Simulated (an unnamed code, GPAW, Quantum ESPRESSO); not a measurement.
# Bilayer TlF: surface electronic structure, part 2 of 7

How far below the vacuum do the levels of bilayer TlF lie, and where along the normal do they sit? Spin–orbit coupling is left out of the bands unless a step names it.

unnamed code, Quantum ESPRESSO 7.5 and GPAW 26.7.0; DFT, LDA, plane-wave PAW, default files, scalar-relativistic (the session's first sound run).

So far, gap on the k-mesh (eV): step 2 (the crystal that the slab is cut from) 1.79.

### 4. Layer-resolved bands, DOS and potential

The main run: bands along the zone's path, each state's share in the top and middle regions, the DOS and the planar potential.

File input.yaml:

```yaml
crystal:
  lattice:
    - [3.7758252409, 0.0, 0.0]
    - [-0.222641726, 3.7692554851, 0.0]
    - [0.0, 0.0, 18.04]
  atoms:
    - { symbol: Tl, position: [0.0, 0.0, 0.581789126] }
    - { symbol: F, position: [0.5, 0.5, 0.5493777075] }
    - { symbol: Tl, position: [0.5, 0.5, 0.418210874] }
    - { symbol: F, position: [0.0, 0.0, 0.4506222925] }
kpoints:
  mp_grid: { grid: [8, 8, 1] }
scf:
  occupations: { method: fermi_dirac, width: 0.02 }
  n_extra_bands: 8
hamiltonian:
  xc: lda
  pseudopotentials: { kind: paw }
output:
  forces: true
  write_potential: true
  volumetric_format: []
  efg: { contact_densities: true }
  dos:
    projected: true
    de: 0.05
    e_range: [-30, 12]
    method: { smearing: { sigma: 0.12, scheme: gaussian } }
  eigenstates:
    kpoints:
      - [0.5, 0.0, 0.0]
      - [0.45833333, 0.0, 0.0]
      - [0.41666667, 0.0, 0.0]
      - [0.375, 0.0, 0.0]
      - [0.33333333, 0.0, 0.0]
      - [0.29166667, 0.0, 0.0]
      # [... 40 more points ...]
      - [0.05555556, 0.05555556, 0.0]
      - [0.02777778, 0.02777778, 0.0]
    e_range: [-8.0, 6.0]
    unfold:
      supercell_matrix: [[1, 0, 0], [0, 1, 0], [0, 0, 1]]
      layers:
        axis: 3
        edges: [0.221706, 0.443225, 0.524914, 0.525014, 0.803519]
```

On the command line:

```sh
$ dft run input.yaml --threads 4 --pin off --max-ram 12288MiB --backend cpu --events-out ev --progress --plain --runs-dir out
```

Numbers of over 12 decimals in the logs are rounded to 6 here.

The program printed:

```text
[...]
Crystal: 4 atoms, lattice volume = 256.746 Å³
Basis set: ecut = 420 eV, 5065 PW (Γ)
Bands: 28, of which v1, the nominal top of the filled ones, is band 20 counted from 1 (19 counted from 0)
Symmetry: 8 space group operations
[...]
k-points: 21 of 64
[...]
SCF iter   1: F=—  HF=-23881.403112 eV  |F-HF|=—  |Δ(HF+E_count)|=         —  Δρ=9.33e-3  dr2=1.79e-1  ethr=1.77e-3  ⟨swp⟩=6.8  Hψ=2702  notcnv=0
[...]
SCF iter   7: F=-23881.357882 eV  HF=-23881.357882 eV  |F-HF|=2.54e-8  |Δ(HF+E_count)|=   1.08e-7  Δρ=2.39e-6  dr2=3.34e-8  ethr=2.50e-10  ⟨swp⟩=15.7  Hψ=4615  notcnv=0
SCF 1 converged in 7 iterations: F = -23881.357882 eV  dr2 = 3.34e-8
[...]
SCF converged after 7 iterations
Free energy (F): -23881.357882 eV
[...]
Internal energy: -23881.357882 eV  (E = F + TS)
E sigma→0 (E₀):  -23881.357882 eV
Fermi energy:    -0.827345 eV
[...]
--- Forces (eV/Å), atoms counted from 1 ---
  atom   1  Tl     0.00000000     0.00000000     0.04029664
  atom   2  F     -0.00000000     0.00000000     0.01271694
  atom   3  Tl     0.00000000     0.00000000    -0.04029664
  atom   4  F      0.00000000     0.00000000    -0.01271694
  max |Σ_I F_I| component: 4.04e-28 eV/Å
[...]
atom   1  Tl V_zz =   -16.319731   η = 0.6364   by run symmetry: allowed
            electrostatic potential = -17121.778347 V   contact ρ = 15225518.199288 e/Å³
  atom   2  F  V_zz =    +0.780639   η = 0.4470   by run symmetry: allowed
            electrostatic potential = -731.096048 V   contact ρ = 3086.908062 e/Å³
  atom   3  Tl V_zz =   -16.319731   η = 0.6364   by run symmetry: allowed
            electrostatic potential = -17121.778347 V   contact ρ = 15225518.199288 e/Å³
  atom   4  F  V_zz =    +0.780639   η = 0.4470   by run symmetry: allowed
            electrostatic potential = -731.096048 V   contact ρ = 3086.908062 e/Å³
--- Band table (eV; the first three rows and the last of 21) ---
  k-point 0: bands = [... 16 lower, -5.0411, -4.7213, -4.6139, -3.1153, 1.6303, 2.1861, 3.6164, 4.5209, ... 4 higher]
  k-point 1: bands = [... 16 lower, -4.9897, -4.6248, -4.3588, -3.0713, 1.7708, 2.3245, 3.7588, 4.6379, ... 4 higher]
  k-point 2: bands = [... 16 lower, -4.8587, -4.5395, -3.7015, -2.9233, 2.0811, 2.4898, 3.3144, 3.6489, ... 4 higher]
  k-point 20: bands = [... 16 lower, -5.0665, -4.9949, -3.2290, -2.9597, 2.4792, 2.4984, 3.0835, 3.1189, ... 4 higher]
```

The job ended after 5.8 s (4 threads of Intel Xeon Platinum 8488C (Sapphire Rapids), shared host; peak memory 0.69 GiB).

Numbers from this step:

| Property | Result |
| --- | --- |
| free energy | -23881.3579 eV |
| Fermi energy | -0.8273 eV |
| share of occupied states in no projected shell | 0.0018 of the occupied states in the window |

A(k,E), total over k along the path and E. Zero: valence-band maximum.

Ten even steps from '_' (0.03 eV⁻¹) to '@' (4.81 eV⁻¹), each cell a mean:
```
++--::::==--::::::::::----++**--..________..::::##==::::::::
__::----..______________::==--++++++++++----**@@--__________
______::::..______..::--++------==++****%%@@++--++==--::____
____::==--------------::__..::--::......____..____..--------
__::--____..::::::..__________________________________..::::
++--________________________________________________________
____________________________________________________________
____________________________________________________________
____________________________________________________________
____________________________________________________________
____________________________________________________________
++==::..______________..::::::::..______..::----::..________
__..--::::::::::::::::::..::----==++++++++==::----::::::::::
______::::__________..::::..______________________::::______
====--::--==::::::----::::--::..__________::------::::==--::
%%%%@@@@@@@@@@@@@@%%%%##********++++++++++********##@@@@@@@@
________..--========--------::::==++++++==----------::::====
____________......________..::==##%%%%%%**--..____________..
______..::--::::::--------++++==..______::++++::....::----::
++++++++----::::::------::..________________..--++==----::::
____________________________________________________________
____________________________________________________________
```
Columns: k along the path (Å⁻¹) from 0 to 3.19 (not evenly spaced); rows upwards: E (eV) from -5.99 to 6.55.

A(k,E), top over k along the path and E. Zero: valence-band maximum.

Ten even steps from '_' (0.01 eV⁻¹) to '@' (2.21 eV⁻¹), each cell a mean:
```
++--::::--____________::::++**--..________..::::##==..______
__::----..______________::==--++******++----**@@::__________
______::::..______..::--++------==****##@@@@++--++==--::____
____::==--------------::__..::--::......____..____..::------
__::--____..::::::..__________________________________..::::
++--________________________________________________________
____________________________________________________________
____________________________________________________________
____________________________________________________________
____________________________________________________________
____________________________________________________________
++==::..______________..::::::::....____..::----::..________
__..--::::::::::::::::::..::----==++++++++==------::::::::::
______::::__________..----..______________________::::______
====--::--==::::::----::::::::..__________::::----::::==--::
##%%%%@@@@@@@@@@@@%%%%##********++++++++++********##%%@@@@@@
________..--========------::::::--==++++==--::------::::--==
____________......________..::==##%%%%##**::..____________..
______..::::::::::::------==++==..______::++==::....::::::::
++++++==--::::::::::::::::..________________..--====----::::
____________________________________________________________
____________________________________________________________
```
Columns: k along the path (Å⁻¹) from 0 to 3.19 (not evenly spaced); rows upwards: E (eV) from -5.99 to 6.55.

A(k,E), middle over k along the path and E. Zero: valence-band maximum.

Ten even steps from '0' (0.01 eV⁻¹) to '9' (1.68 eV⁻¹), each cell a mean:
```
311010000000123200000111210000
011100000000022222221134100000
000110000011321122223422321000
001221111111001110000000012111
011000111000000000000000000011
210000000000000000000000000000
000000000000000000000000000000
000000000000000000000000000000
000000000000000000000000000000
000000000000000000000000000000
000000000000000000000000000000
321000000000111100000111110000
012111111111111122222212211111
000210000012210000000000012000
543234222332232100000223322332
889999999887666655555666679999
000013444433332245554333332244
000000011000012478886310000001
000122222222345410002442112222
444432222222210000000013443222
000000000000000000000000000000
000000000000000000000000000000
```
Columns: k along the path (Å⁻¹) from 0 to 3.19 (not evenly spaced); rows upwards: E (eV) from -5.99 to 6.55.

Peaks of A(k,E) at the labelled points: for each region the eleven nearest the zero at most, each over 6 % of that point's highest, and the highest may be left out; weight and spread sum the levels within three half widths or 0.3 eV, so near peaks share levels. Peaks of the spectral function, the first 40 of 80 rows:

```
point  weight on  E (eV)  A (1/eV)  weight near the peak  rms spread of levels (eV)
    S      total   -4.69     6.347                     2                          0
    S      total   -2.15      8.17                     4                      0.083
    S      total   -2.01     8.177                     4                      0.083
    S      total   -0.01     6.389                     2                          0
    S      total    3.41     6.323                     2                          0
    S      total    6.41     6.353                     2                          0
    S        top   -4.69      2.75                 0.867                          0
    S        top   -2.15      3.56                 1.782                      0.083
    S        top   -2.01     3.719                 1.782                      0.083
    S        top   -0.01      3.07                 0.962                          0
    S        top    3.41     2.882                 0.912                          0
    S        top    6.41      2.85                 0.897                          0
    S     middle   -4.69     1.967                  0.62                          0
    S     middle   -2.15      2.83                 1.432                      0.083
    S     middle   -2.01     3.011                 1.432                      0.083
    S     middle   -0.01     1.365                 0.426                          0
    S     middle    3.41     1.123                 0.355                          0
    S     middle    6.41     1.249                 0.393                          0
    Γ      total   -4.53     3.266                     1                          0
    Γ      total   -3.81     3.314                     1                          0
    Γ      total   -2.71     4.692                     3                      0.101
    Γ      total   -2.53     7.099                     3                      0.101
    Γ      total   -2.15     5.469                     2                      0.054
    Γ      total   -0.57     3.222                     1                          0
    Γ      total    4.17     3.302                     1                          0
    Γ      total    4.73     3.297                     1                          0
    Γ      total    6.15     3.257                     1                          0
    Γ        top   -4.53     1.416                 0.434                          0
    Γ        top   -3.81     1.402                 0.422                          0
    Γ        top   -2.71     2.125                 1.348                      0.102
    Γ        top   -2.53     3.178                 1.348                      0.102
    Γ        top   -2.15     2.567                 0.943                      0.054
    Γ        top   -0.57     1.452                 0.451                          0
    Γ        top    4.17     1.427                 0.433                          0
    Γ        top    4.73     1.481                 0.452                          0
    Γ        top    6.15     0.304                 0.088                          0
    Γ     middle   -4.53     0.812                 0.247                          0
    Γ     middle   -3.81     0.905                 0.272                          0
    Γ     middle   -2.73     1.672                 1.022                      0.105
    Γ     middle   -2.53     2.325                 1.022                      0.105
```

The DOS has structure finer than the step of the table below, so its rows give means over 1 eV, whole bins alone (the curve runs from -22.4 to 7.84 eV). Peaks (eV: height): total -20.4: 13.6, -8.6: 54.7, -2.1: 9.95; Tl 5d -8.6: 54.1; F 2p -4.6: 3.04, -2.1: 9.42, -0.4: 2.33; Tl 6s -4.6: 3.26, -0.2: 2.27; Tl 6p 4.2: 2.92, 4.8: 3.25, 5.9: 3.24, 6.3: 4.11.

Table of DOS by E, zero at the valence-band maximum; means over each step; values in states/eV/cell:

| E (eV) | total | Tl 5d | F 2p | Tl 6s | Tl 6p | F 2s |
| --- | --- | --- | --- | --- | --- | --- |
| -21 | 0.974 | 0.00380 | 2.9e-4 | 0.0135 | 0.0732 | 0.883 |
| -20 | 3.03 | 0.0187 | 8.8e-4 | 0.0179 | 0.174 | 2.81 |
| -19 | 0 | 0 | 0 | 0 | 0 | 0 |
| -18 | 0 | 0 | 0 | 0 | 0 | 0 |
| -17 | 0 | 0 | 0 | 0 | 0 | 0 |
| -16 | 0 | 0 | 0 | 0 | 0 | 0 |
| -15 | 0 | 0 | 0 | 0 | 0 | 0 |
| -14 | 0 | 0 | 0 | 0 | 0 | 0 |
| -13 | 0 | 0 | 0 | 0 | 0 | 0 |
| -12 | 0 | 0 | 0 | 0 | 0 | 0 |
| -11 | 0 | 0 | 0 | 0 | 0 | 0 |
| -10 | 0 | 0 | 0 | 0 | 0 | 0 |
| -9 | 15.1 | 14.9 | 0.199 | 0.0129 | 0.0227 | 0.0137 |
| -8 | 4.89 | 4.85 | 0.0238 | 0.00169 | 0.00418 | 0.0102 |
| -7 | 0 | 0 | 0 | 0 | 0 | 0 |
| -6 | 0 | 0 | 0 | 0 | 0 | 0 |
| -5 | 1.44 | 0.0246 | 0.659 | 0.700 | 0.0475 | 0.00973 |
| -4 | 2.50 | 0.0354 | 1.14 | 1.07 | 0.199 | 0.0474 |
| -3 | 2.28 | 0.0472 | 1.89 | 0.0694 | 0.260 | 0.00210 |
| -2 | 6.01 | 0.125 | 5.46 | 0.0836 | 0.299 | 0.00534 |
| -1 | 1.19 | 0.00594 | 0.627 | 0.439 | 0.0993 | 0.00932 |
| 0 | 2.59 | 0.00776 | 1.14 | 1.16 | 0.265 | 0.00714 |
| 1 | 0 | 0 | 0 | 0 | 0 | 0 |
| 2 | 0 | 0 | 0 | 0 | 0 | 0 |
| 3 | 0.109 | 7.9e-5 | 0.00461 | 6.8e-4 | 0.0938 | 0.00764 |
| 4 | 1.61 | 0.00347 | 0.109 | 0.0519 | 1.31 | 0.0825 |
| 5 | 2.38 | 0.00441 | 0.183 | 0.139 | 1.90 | 0.0604 |
| 6 | 3.45 | 0.00601 | 0.240 | 0.150 | 2.59 | 0.0172 |
| 7 | 2.53 | 0.00310 | 0.109 | 0.0314 | 1.46 | 0.0114 |

This run's widths, added to any smearing of the DOS itself: Gaussian 0.2 eV, Lorentzian 0.2 eV plus 0.05 an eV of depth. Intensity against binding energy, zero at the valence-band maximum; values in % of the maximum within 13 eV:

```
binding energy (eV)  21.2 eV  100 eV  150 eV  1486.7 eV  5950 eV
                 -1     1.29   0.606    1.30      0.194    0.233
                  0     23.4    7.90    19.3       1.64     3.06
                  1     14.0    5.41    12.9      0.810     1.17
                  2     87.3    35.9    85.1       2.12     1.56
                  3     31.0    12.3    28.9       1.21     1.23
                  4     19.8    7.76    18.4       1.96     2.92
                  5     8.73    4.15    8.88       1.56     2.05
                  6     1.37    2.26    3.05       1.83     1.88
                  7    0.630    4.79    5.17       4.59     4.60
                  8        -    28.9    29.0       28.8     28.8
                  9        -    52.3    52.5       52.1     52.1
                 10        -    6.14    6.33       6.07     6.06
                 11        -    2.15    2.34       2.09     2.08
                 12        -    1.12    1.32       1.06     1.05
                 13        -   0.710   0.948      0.660    0.642
                 14        -   0.520   0.814      0.468    0.443
                 15        -   0.433   0.822      0.374    0.338
                 16        -   0.417   0.977      0.341    0.287
                 17        -   0.483    1.39      0.373    0.282
                 18        -   0.730    2.47      0.532    0.353
                 19        -    1.66    6.23       1.16    0.685
                 20        -    6.73    26.3       4.60     2.56
                 21        -    5.16    20.1       3.53     1.97
                 22        -    1.33    5.04      0.920    0.535
```

Maxima picked by a test of local sharpness, so broad peaks and shoulders can be missing; peaks within 0.45 eV of a curve's cut are left out. Valence peaks, by row:

```
photon energy (eV)  binding energy (eV)  height (% of the maximum within 13 eV)  main shell  its share (%)
              21.2                4.435                                   28.88        F 2p          81.36
              21.2                2.185                                     100        F 2p           95.8
              21.2               0.2852                                   34.84        F 2p          77.45
               100                20.39                                   9.238        F 2s          98.01
               100                8.585                                     100       Tl 5d          98.62
               100                4.435                                   11.21        F 2p          86.31
               100                2.185                                   40.67        F 2p          96.95
               100               0.2852                                   11.83        F 2p          93.87
               150                20.39                                   36.25        F 2s          99.38
               150                8.585                                     100       Tl 5d          96.47
               150                4.435                                   26.69        F 2p          87.34
               150                2.185                                   96.46        F 2p          98.48
               150               0.2852                                   29.03        F 2p          92.15
              1487                20.39                                   6.311        F 2s          96.58
              1487                8.585                                     100       Tl 5d          99.85
              5950                8.585                                     100       Tl 5d          99.89
              5950                4.485                                   4.579       Tl 6s          72.37
              5950               0.2352                                   4.411       Tl 6s          85.35
```

From the valence-band maximum. The planar mean, electrostatic potential by z:

z (Å), planar mean, electrostatic potential (eV) and a bar from the least value:
```
        0       6.11 ##############################
        1       6.11 ##############################
        2       6.11 ##############################
        3       6.11 ##############################
        4       6.11 ##############################
        5       6.08 ##############################
        6       5.62 #############################
        7      -1.66 ############
        8      -6.58 
        9       5.23 ############################
       10      -6.28 #
       11      -2.14 ###########
       12       5.56 #############################
       13       6.08 ##############################
       14       6.11 ##############################
       15       6.11 ##############################
       16       6.11 ##############################
       17       6.11 ##############################
```

The intensity has structure finer than the step of the table below, so its rows give means over 1 eV, whole bins alone (the curve runs from -22.4 to 1.44 eV). Peaks (eV: height): F K -2.2: 99.8, -0.3: 28.0; F K, E along x -2.2: 102; F K, E along y -2.2: 101; F K, E along z -4.5: 31.2, -2.3: 102, -0.4: 37.4.

Shapes are the site's partial DOS without matrix elements, which overweights lines from ligand s bands. Table of intensity by emission energy less the core level's binding energy, zero at the valence-band maximum; means over each step; values in % of the unpolarised maximum:

```csv
emission energy less the core level's binding energy (eV),F K,"F K, E along x","F K, E along y","F K, E along z"
-21,0.0345,0.0295,0.0295,0.0446
-20,0.0392,0.0332,0.0333,0.0513
-19,0.0388,0.0366,0.0367,0.0431
-18,0.0431,0.0416,0.0417,0.0459
-17,0.0494,0.0479,0.0481,0.0522
-16,0.0578,0.0560,0.0562,0.0610
-15,0.0688,0.0666,0.0668,0.0729
-14,0.0837,0.0807,0.0810,0.0894
-13,0.105,0.101,0.101,0.114
-12,0.139,0.132,0.133,0.153
-11,0.204,0.190,0.191,0.230
-10,0.409,0.367,0.372,0.488
-9,2.06,1.75,1.78,2.64
-8,1.33,1.11,1.13,1.75
-7,0.744,0.687,0.694,0.850
-6,1.42,1.30,1.32,1.65
-5,10.4,8.79,9.01,13.4
-4,17.9,16.4,16.6,20.5
-3,34.3,36.9,37.0,29.1
-2,70.2,72.6,71.6,66.4
-1,15.5,16.7,16.7,13.2
0,16.8,14.9,15.2,20.2
```

Sums over each group's atoms; left-over states aren't shared out by site. Site centres, by row:

```
  group  element  shell  occupied states  centre of occupied part (eV)  centre up to the window's top (eV)
layer 1       Tl     6s            1.783                        -2.655                              -1.851
layer 1       Tl     6p           0.7217                        -5.457                               3.982
layer 1       Tl     5d            9.989                        -8.548                              -8.535
layer 1        F     2s            1.899                        -19.97                              -18.84
layer 1        F     2p            5.568                        -2.473                              -2.011
layer 2       Tl     6s            1.783                        -2.655                              -1.851
layer 2       Tl     6p           0.7217                        -5.457                               3.982
layer 2       Tl     5d            9.989                        -8.548                              -8.535
layer 2        F     2s            1.899                        -19.97                              -18.84
layer 2        F     2p            5.568                        -2.473                              -2.011
```

(Part 2 of 7 ends here.)

[Logs are printed without paths, hosts, clocks, repeated set-up lines and the standing remarks that a program may print on its own settings, such as how far it seeks lower states.]

[Hosts, paths, dates, database ids (printed as entryN), source tags and the programs' standing remarks are cut or masked in the printed files.]

[Maps of the electrostatic potential energy from the unnamed code leave out the sawtooth potential of an applied field or a dipole correction, so their vacuum need not be flat; work functions include it.]
